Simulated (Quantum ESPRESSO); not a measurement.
# Angle-resolved view of monolayer BaBiClO2, part 9 of 12

Aim: the bands that angle-resolved photoemission would see on monolayer BaBiClO2, and the vacuum level.

Quantum ESPRESSO 7.5; DFT, PBEsol, plane waves, norm-conserving PseudoDojo pseudopotentials, scalar-relativistic (the session's first sound run).

So far. Step 2 (The crystal that the slab is cut from): The run ends at a pressure of -3.40 GPa, with forces up to 0.38 eV/Å. Step 10 (With spin–orbit coupling): The path shows an indirect gap of 1.13 eV (valence top at M, conduction bottom between M and Γ). The least direct gap is 1.50 eV.

## 11. Constant-energy maps: self-consistent run

This step: DFT, PBEsol, plane waves, norm-conserving PseudoDojo pseudopotentials, scalar-relativistic (Quantum ESPRESSO 7.5).

Analysers record intensity over the zone at fixed energy, so the same weights are taken on a square grid of wave vectors.

The input, scf.in:

```
&control
  calculation = 'scf'
  prefix = 'pes'
  outdir = './tmp'
  pseudo_dir = './pp'
  tprnfor = .true.
  tefield = .true.
  dipfield = .true.
/
&system
  ibrav = 0
  nat = 5
  ntyp = 4
  ecutwfc = 84.0
  ecutrho = 336.0
  occupations = 'smearing'
  nbnd = 30
  smearing = 'fd'
  degauss = 0.00147
  edir = 3
  emaxpos = 0.98
  eopreg = 0.04
  eamp = 0.0
/
&electrons
  conv_thr = 5e-09
  mixing_beta = 0.3
  electron_maxstep = 120
  mixing_mode = 'local-TF'
/
ATOMIC_SPECIES
Cl 35.4500 Cl.upf
Ba 137.3270 Ba.upf
O 15.9990 O.upf
Bi 208.9804 Bi.upf
CELL_PARAMETERS angstrom
 4.096523760 0.000000000 0.000000000
 0.000000000 4.096523760 0.000000000
 0.000000000 0.000000000 19.255402680
ATOMIC_POSITIONS crystal
Cl -0.000000010 -0.000000020 0.591042410
Ba 0.500000000 0.500000000 0.530421640
O 0.500000000 0.000000010 0.441551590
O 0.000000010 0.500000010 0.441551600
Bi 0.000000000 0.000000000 0.398331830
K_POINTS automatic
6 6 1 0 0 0
```

On the command line:

```
> OMP_NUM_THREADS=1 mpirun -n 8 pw.x -nk 4 -in scf.in > scf.out
```

Output:

```text
[banner, memory and clock lines left out]
Program PWSCF v.7.5 starts

          URL

     Presently no symmetry can be used with electric field

     bravais-lattice index     =            0
     lattice parameter (alat)  =       7.7413  a.u.
     unit-cell volume          =    2180.6209 (a.u.)^3
     number of atoms/cell      =            5
     number of atomic types    =            4
     number of electrons       =        44.00
     number of Kohn-Sham states=           30
     kinetic-energy cutoff     =      84.0000  Ry
     charge density cutoff     =     336.0000  Ry
     scf convergence threshold =      5.0E-09
     mixing beta               =       0.3000
     number of iterations used =            8  local-TF  mixing
     Exchange-correlation= PBESOL
                           (   1   4  10   8   0   0   0)

     celldm(1)=   7.741308  celldm(2)=   0.000000  celldm(3)=   0.000000
     celldm(4)=   0.000000  celldm(5)=   0.000000  celldm(6)=   0.000000

     crystal axes: (cart. coord. in units of alat)
               a(1) = (   1.000000   0.000000   0.000000 )
               a(2) = (   0.000000   1.000000   0.000000 )
               a(3) = (   0.000000   0.000000   4.700425 )

     reciprocal axes: (cart. coord. in units 2 pi/alat)
               b(1) = (  1.000000  0.000000  0.000000 )
               b(2) = (  0.000000  1.000000  0.000000 )
               b(3) = (  0.000000  0.000000  0.212747 )

     PseudoPot. # 1 for Cl read from file:
     ./pp/Cl.upf
     Pseudo is Norm-conserving + core correction, Zval =  7.0
     Generated using ONCVPSP code by D. R. Hamann
     Using radial grid of 1028 points,  6 beta functions with:
                l(1) =   0
                l(2) =   0
                l(3) =   1
                l(4) =   1
                l(5) =   2
                l(6) =   2

     PseudoPot. # 2 for Ba read from file:
     ./pp/Ba.upf
     Pseudo is Norm-conserving + core correction, Zval = 10.0
     Generated using ONCVPSP code by D. R. Hamann
     Using radial grid of 1936 points,  6 beta functions with:
                l(1) =   0
                l(2) =   0
                l(3) =   1
                l(4) =   1
                l(5) =   2
                l(6) =   2

     PseudoPot. # 3 for O  read from file:
     ./pp/O.upf
     Pseudo is Norm-conserving + core correction, Zval =  6.0
     Generated using ONCVPSP code by D. R. Hamann
     Using radial grid of  936 points,  5 beta functions with:
                l(1) =   0
                l(2) =   0
                l(3) =   1
                l(4) =   1
                l(5) =   2

     PseudoPot. # 4 for Bi read from file:
     ./pp/Bi.upf
     Pseudo is Norm-conserving + core correction, Zval = 15.0
     Generated using ONCVPSP code by D. R. Hamann
     Using radial grid of 1472 points,  6 beta functions with:
                l(1) =   0
                l(2) =   0
                l(3) =   1
                l(4) =   1
                l(5) =   2
                l(6) =   2

     atomic species   valence    mass     pseudopotential
     Cl                7.00    35.45000     Cl( 1.00)
     Ba               10.00   137.32700     Ba( 1.00)
     O                 6.00    15.99900     O ( 1.00)
     Bi               15.00   208.98040     Bi( 1.00)

     No symmetry found

   Cartesian axes

     site n.     atom                  positions (alat units)
         1        Cl     tau(   1) = (  -0.0000000  -0.0000000   2.7781505  )
         2        Ba     tau(   2) = (   0.5000000   0.5000000   2.4932071  )
         3        O      tau(   3) = (   0.5000000   0.0000000   2.0754801  )
         4        O      tau(   4) = (   0.0000000   0.5000000   2.0754802  )
         5        Bi     tau(   5) = (   0.0000000   0.0000000   1.8723289  )

     number of k points=    20  Fermi-Dirac smearing, width (Ry)=  0.0015
                       cart. coord. in units 2pi/alat
        k(    1) = (   0.0000000   0.0000000   0.0000000), wk =   0.0555556
        k(    2) = (   0.0000000   0.1666667   0.0000000), wk =   0.1111111
        k(    3) = (   0.0000000   0.3333333   0.0000000), wk =   0.1111111
        k(    4) = (   0.0000000  -0.5000000   0.0000000), wk =   0.0555556
        k(    5) = (   0.1666667   0.0000000   0.0000000), wk =   0.1111111
        k(    6) = (   0.1666667   0.1666667   0.0000000), wk =   0.1111111
        k(    7) = (   0.1666667   0.3333333   0.0000000), wk =   0.1111111
        k(    8) = (   0.1666667  -0.5000000   0.0000000), wk =   0.1111111
        k(    9) = (   0.1666667  -0.3333333   0.0000000), wk =   0.1111111
        k(   10) = (   0.1666667  -0.1666667   0.0000000), wk =   0.1111111
        k(   11) = (   0.3333333   0.0000000   0.0000000), wk =   0.1111111
        k(   12) = (   0.3333333   0.1666667   0.0000000), wk =   0.1111111
        k(   13) = (   0.3333333   0.3333333   0.0000000), wk =   0.1111111
        k(   14) = (   0.3333333  -0.5000000   0.0000000), wk =   0.1111111
        k(   15) = (   0.3333333  -0.3333333   0.0000000), wk =   0.1111111
        k(   16) = (   0.3333333  -0.1666667   0.0000000), wk =   0.1111111
        k(   17) = (  -0.5000000   0.0000000   0.0000000), wk =   0.0555556
        k(   18) = (  -0.5000000   0.1666667   0.0000000), wk =   0.1111111
        k(   19) = (  -0.5000000   0.3333333   0.0000000), wk =   0.1111111
        k(   20) = (  -0.5000000  -0.5000000   0.0000000), wk =   0.0555556

     Dense  grid:   226865 G-vectors     FFT dimensions: (  45,  45, 216)

     Initial potential from superposition of free atoms

     starting charge      43.9840, renormalised to      44.0000

     negative rho (up, down):  2.366E-05 0.000E+00

     Adding external electric field

     Computed dipole along edir(3) :
        Dipole                0.0311 Ry au,          0.0791 Debye
        Dipole field          0.0002 Ry au,

        Potential amp.       -0.0125 Ry
        Total length         34.9319 bohr

     Starting wfcs are   26 randomized atomic wfcs +    4 random wfcs

     per-process dynamical memory:   102.6 Mb

     Self-consistent Calculation

     iteration #  1     ecut=    84.00 Ry     beta= 0.30
     Davidson diagonalization with overlap
     ethr =  1.00E-02,  avg # of iterations =  5.5

     negative rho (up, down):  2.804E-08 0.000E+00

     Adding external electric field

     Computed dipole along edir(3) :
        Dipole                0.0103 Ry au,          0.0262 Debye
        Dipole field          0.0001 Ry au,

        Potential amp.       -0.0041 Ry
        Total length         34.9319 bohr

[...]
Davidson diagonalization with overlap
     ethr =  7.27E-10,  avg # of iterations =  2.2

     negative rho (up, down):  1.384E-07 0.000E+00

     Adding external electric field

     Computed dipole along edir(3) :
        Dipole               -0.4283 Ry au,         -1.0886 Debye
        Dipole field         -0.0025 Ry au,

        Potential amp.        0.1724 Ry
        Total length         34.9319 bohr

     total energy              =    -319.06436981 Ry
     estimated scf accuracy    <       0.00000015 Ry

     iteration # 22     ecut=    84.00 Ry     beta= 0.30
     Davidson diagonalization with overlap
     ethr =  3.51E-10,  avg # of iterations =  3.6

     negative rho (up, down):  1.189E-06 0.000E+00

     Adding external electric field

     Computed dipole along edir(3) :
        Dipole               -0.4287 Ry au,         -1.0898 Debye
        Dipole field         -0.0025 Ry au,

        Potential amp.        0.1726 Ry
        Total length         34.9319 bohr

     total energy              =    -319.06437023 Ry
     estimated scf accuracy    <       0.00000010 Ry

     iteration # 23     ecut=    84.00 Ry     beta= 0.30
     Davidson diagonalization with overlap
     ethr =  2.20E-10,  avg # of iterations =  4.3

     negative rho (up, down):  1.017E-06 0.000E+00

     Adding external electric field

     Computed dipole along edir(3) :
        Dipole               -0.4286 Ry au,         -1.0895 Debye
        Dipole field         -0.0025 Ry au,

        Potential amp.        0.1726 Ry
        Total length         34.9319 bohr

     total energy              =    -319.06437026 Ry
     estimated scf accuracy    <       0.00000002 Ry

     iteration # 24     ecut=    84.00 Ry     beta= 0.30
     Davidson diagonalization with overlap
     ethr =  4.39E-11,  avg # of iterations =  1.6

     Adding external electric field

     Computed dipole along edir(3) :
        Dipole               -0.4286 Ry au,         -1.0893 Debye
        Dipole field         -0.0025 Ry au,

        Potential amp.        0.1725 Ry
        Total length         34.9319 bohr

     End of self-consistent calculation

          k = 0.0000 0.0000 0.0000 ( 28331 PWs)   bands (ev):

   -26.1818 -23.3027 -23.2247 -23.1676 -23.1676 -22.9872 -18.5953 -16.4584
   -14.6551 -11.3146 -11.3146 -11.1285  -8.7883  -5.3119  -5.3119  -3.5208
    -2.6740  -2.6740  -2.6346  -1.8309  -1.8042  -1.8041  -0.0301   2.9251
     3.5971   4.2259   4.4066   5.0035   5.0035   5.3114

          k = 0.0000 0.1667 0.0000 ( 28353 PWs)   bands (ev):

   -26.1651 -23.2863 -23.2230 -23.1673 -23.1662 -22.9900 -18.4790 -16.6125
   -14.6954 -11.3083 -11.2829 -11.1538  -9.1586  -5.2398  -5.1762  -3.2873
    -2.8274  -2.7669  -2.6079  -2.0786  -1.9319  -1.5408   0.3795   2.9883
     3.6667   4.2069   4.5482   4.9917   5.0101   5.2794

          k = 0.0000 0.3333 0.0000 ( 28366 PWs)   bands (ev):

   -26.1313 -23.2612 -23.2268 -23.1666 -23.1483 -22.9958 -18.1509 -17.0230
   -14.7639 -11.3389 -11.2176 -11.1566  -9.7967  -5.0923  -4.6885  -3.3386
    -3.0745  -2.9002  -2.5953  -2.2416  -2.1340  -1.4589   1.5627   2.5287
     4.0395   4.6077   5.0641   5.1437   5.4140   5.6714

          k = 0.0000-0.5000 0.0000 ( 28362 PWs)   bands (ev):

   -26.1141 -23.2494 -23.2350 -23.1662 -23.1323 -22.9986 -17.8041 -17.4130
   -14.7955 -11.2859 -11.2296 -11.1841 -10.0717  -5.0187  -4.0812  -3.7547
    -3.3742  -2.9084  -2.4898  -2.4538  -2.0840  -1.4679   2.2473   2.4133
     4.4757   4.9069   5.1423   5.1686   5.3000   6.2973

          k = 0.1667 0.0000 0.0000 ( 28353 PWs)   bands (ev):

   -26.1651 -23.2863 -23.2230 -23.1673 -23.1662 -22.9900 -18.4790 -16.6125
   -14.6954 -11.3083 -11.2829 -11.1538  -9.1586  -5.2398  -5.1762  -3.2873
    -2.8274  -2.7669  -2.6079  -2.0786  -1.9319  -1.5408   0.3795   2.9883
     3.6667   4.2069   4.5482   4.9917   5.0101   5.2794

          k = 0.1667 0.1667 0.0000 ( 28350 PWs)   bands (ev):

   -26.1488 -23.2708 -23.2216 -23.1723 -23.1576 -22.9929 -18.3694 -16.7345
[...]
3.8790   4.0359   4.6073   5.0114   5.1785   5.4100

          k = 0.1667 0.3333 0.0000 ( 28327 PWs)   bands (ev):

[...]
4.0507   4.4874   4.7957   5.4140   5.7168   5.8609

          k = 0.1667-0.5000 0.0000 ( 28358 PWs)   bands (ev):

[...]
4.2269   4.7746   5.2589   5.3342   5.4657   6.4353

          k = 0.1667-0.3333 0.0000 ( 28327 PWs)   bands (ev):

[...]
4.0507   4.4874   4.7957   5.4140   5.7168   5.8609

          k = 0.1667-0.1667 0.0000 ( 28350 PWs)   bands (ev):

[...]
3.8790   4.0359   4.6073   5.0114   5.1785   5.4101

          k = 0.3333 0.0000 0.0000 ( 28366 PWs)   bands (ev):

[...]
4.0395   4.6077   5.0641   5.1436   5.4140   5.6714

          k = 0.3333 0.1667 0.0000 ( 28327 PWs)   bands (ev):

[...]
4.0507   4.4874   4.7957   5.4140   5.7168   5.8609

          k = 0.3333 0.3333 0.0000 ( 28324 PWs)   bands (ev):

[...]
3.4191   5.0008   5.0916   5.7830   6.4042   6.5278

          k = 0.3333-0.5000 0.0000 ( 28322 PWs)   bands (ev):

[...]
3.7697   5.4098   5.4928   5.7097   6.1810   6.5913

          k = 0.3333-0.3333 0.0000 ( 28324 PWs)   bands (ev):

[...]
3.4191   5.0008   5.0916   5.7830   6.4042   6.5278

          k = 0.3333-0.1667 0.0000 ( 28327 PWs)   bands (ev):

[...]
4.0507   4.4874   4.7957   5.4140   5.7168   5.8609

          k =-0.5000 0.0000 0.0000 ( 28362 PWs)   bands (ev):

[...]
4.4757   4.9070   5.1424   5.1686   5.3000   6.2972

          k =-0.5000 0.1667 0.0000 ( 28358 PWs)   bands (ev):

[...]
-14.7311 -11.4510 -11.3438 -11.1778 -10.5553  -4.7854  -3.8298  -3.5281
    -3.3869  -2.9296  -2.4564  -2.4406  -1.8864  -1.6712   2.3687   2.6777
     4.2269   4.7746   5.2589   5.3342   5.4658   6.4353

          k =-0.5000 0.3333 0.0000 ( 28322 PWs)   bands (ev):

   -26.0686 -23.2364 -23.2337 -23.1690 -23.0763 -23.0076 -17.5654 -17.4554
   -14.5925 -11.6208 -11.6086 -11.3514 -11.3210  -4.2386  -3.6575  -3.1980
    -3.0392  -2.8193  -2.8127  -2.4179  -2.1058  -1.4158   2.6394   3.0210
     3.7697   5.4098   5.4928   5.7097   6.1810   6.5912

          k =-0.5000-0.5000 0.0000 ( 28280 PWs)   bands (ev):

   -26.0532 -23.2370 -23.2370 -23.1660 -23.0526 -23.0105 -17.4717 -17.4716
   -14.5182 -11.8547 -11.6224 -11.6224 -11.4501  -3.5595  -3.4412  -3.4411
    -3.2759  -2.8400  -2.8400  -2.4028  -2.1536  -1.2326   2.8004   2.8005
     4.2732   5.5673   5.5719   6.0379   6.6455   6.6456

     the Fermi energy is    -0.6825 ev

!    total energy              =    -319.06437026 Ry
     estimated scf accuracy    <          3.7E-09 Ry
     smearing contrib. (-TS)   =      -0.00000000 Ry
     internal energy E=F+TS    =    -319.06437026 Ry

     The total energy is F=E-TS. E is the sum of the following terms:
     one-electron contribution =   -1430.09083422 Ry
     hartree contribution      =     726.85696323 Ry
     xc contribution           =     -81.74641091 Ry
     ewald contribution        =     465.91485317 Ry
     electric field correction =       0.00105847 Ry

     convergence has been achieved in  24 iterations

     Forces acting on atoms (cartesian axes, Ry/au):

     atom    1 type  1   force =    -0.00000005    0.00000015    0.00137903
     atom    2 type  2   force =    -0.00000004   -0.00000002    0.00123945
     atom    3 type  3   force =    -0.00000003    0.00000001   -0.00032921
     atom    4 type  3   force =     0.00000001   -0.00000008   -0.00032904
     atom    5 type  4   force =     0.00000011   -0.00000006   -0.00196022

     Total force =     0.002738     Total SCF correction =     0.000074

     XML data file, charge density, pseudopotentials, collected wavefunctions

                                        0.00s GPU  (     669 calls)
```

Run time: 1.9 min. Hardware: 8 MPI ranks of Arm Neoverse V1, shared host.

Numbers from this step:

- free energy: -4341.0919 eV
- Fermi energy: -0.6825 eV
- gap on the k-mesh: 1.202 eV

(Part 9 of 12 ends here.)

[Logs are printed without paths, hosts, clocks, repeated set-up lines and the standing remarks that a program may print on its own settings, such as how far it seeks lower states.]

[Hosts, paths, dates, database ids (printed as entryN), source tags and the programs' standing remarks are cut or masked in the printed files.]

[Maps of the electrostatic potential energy from the unnamed code leave out the sawtooth potential of an applied field or a dipole correction, so their vacuum need not be flat; work functions include it.]
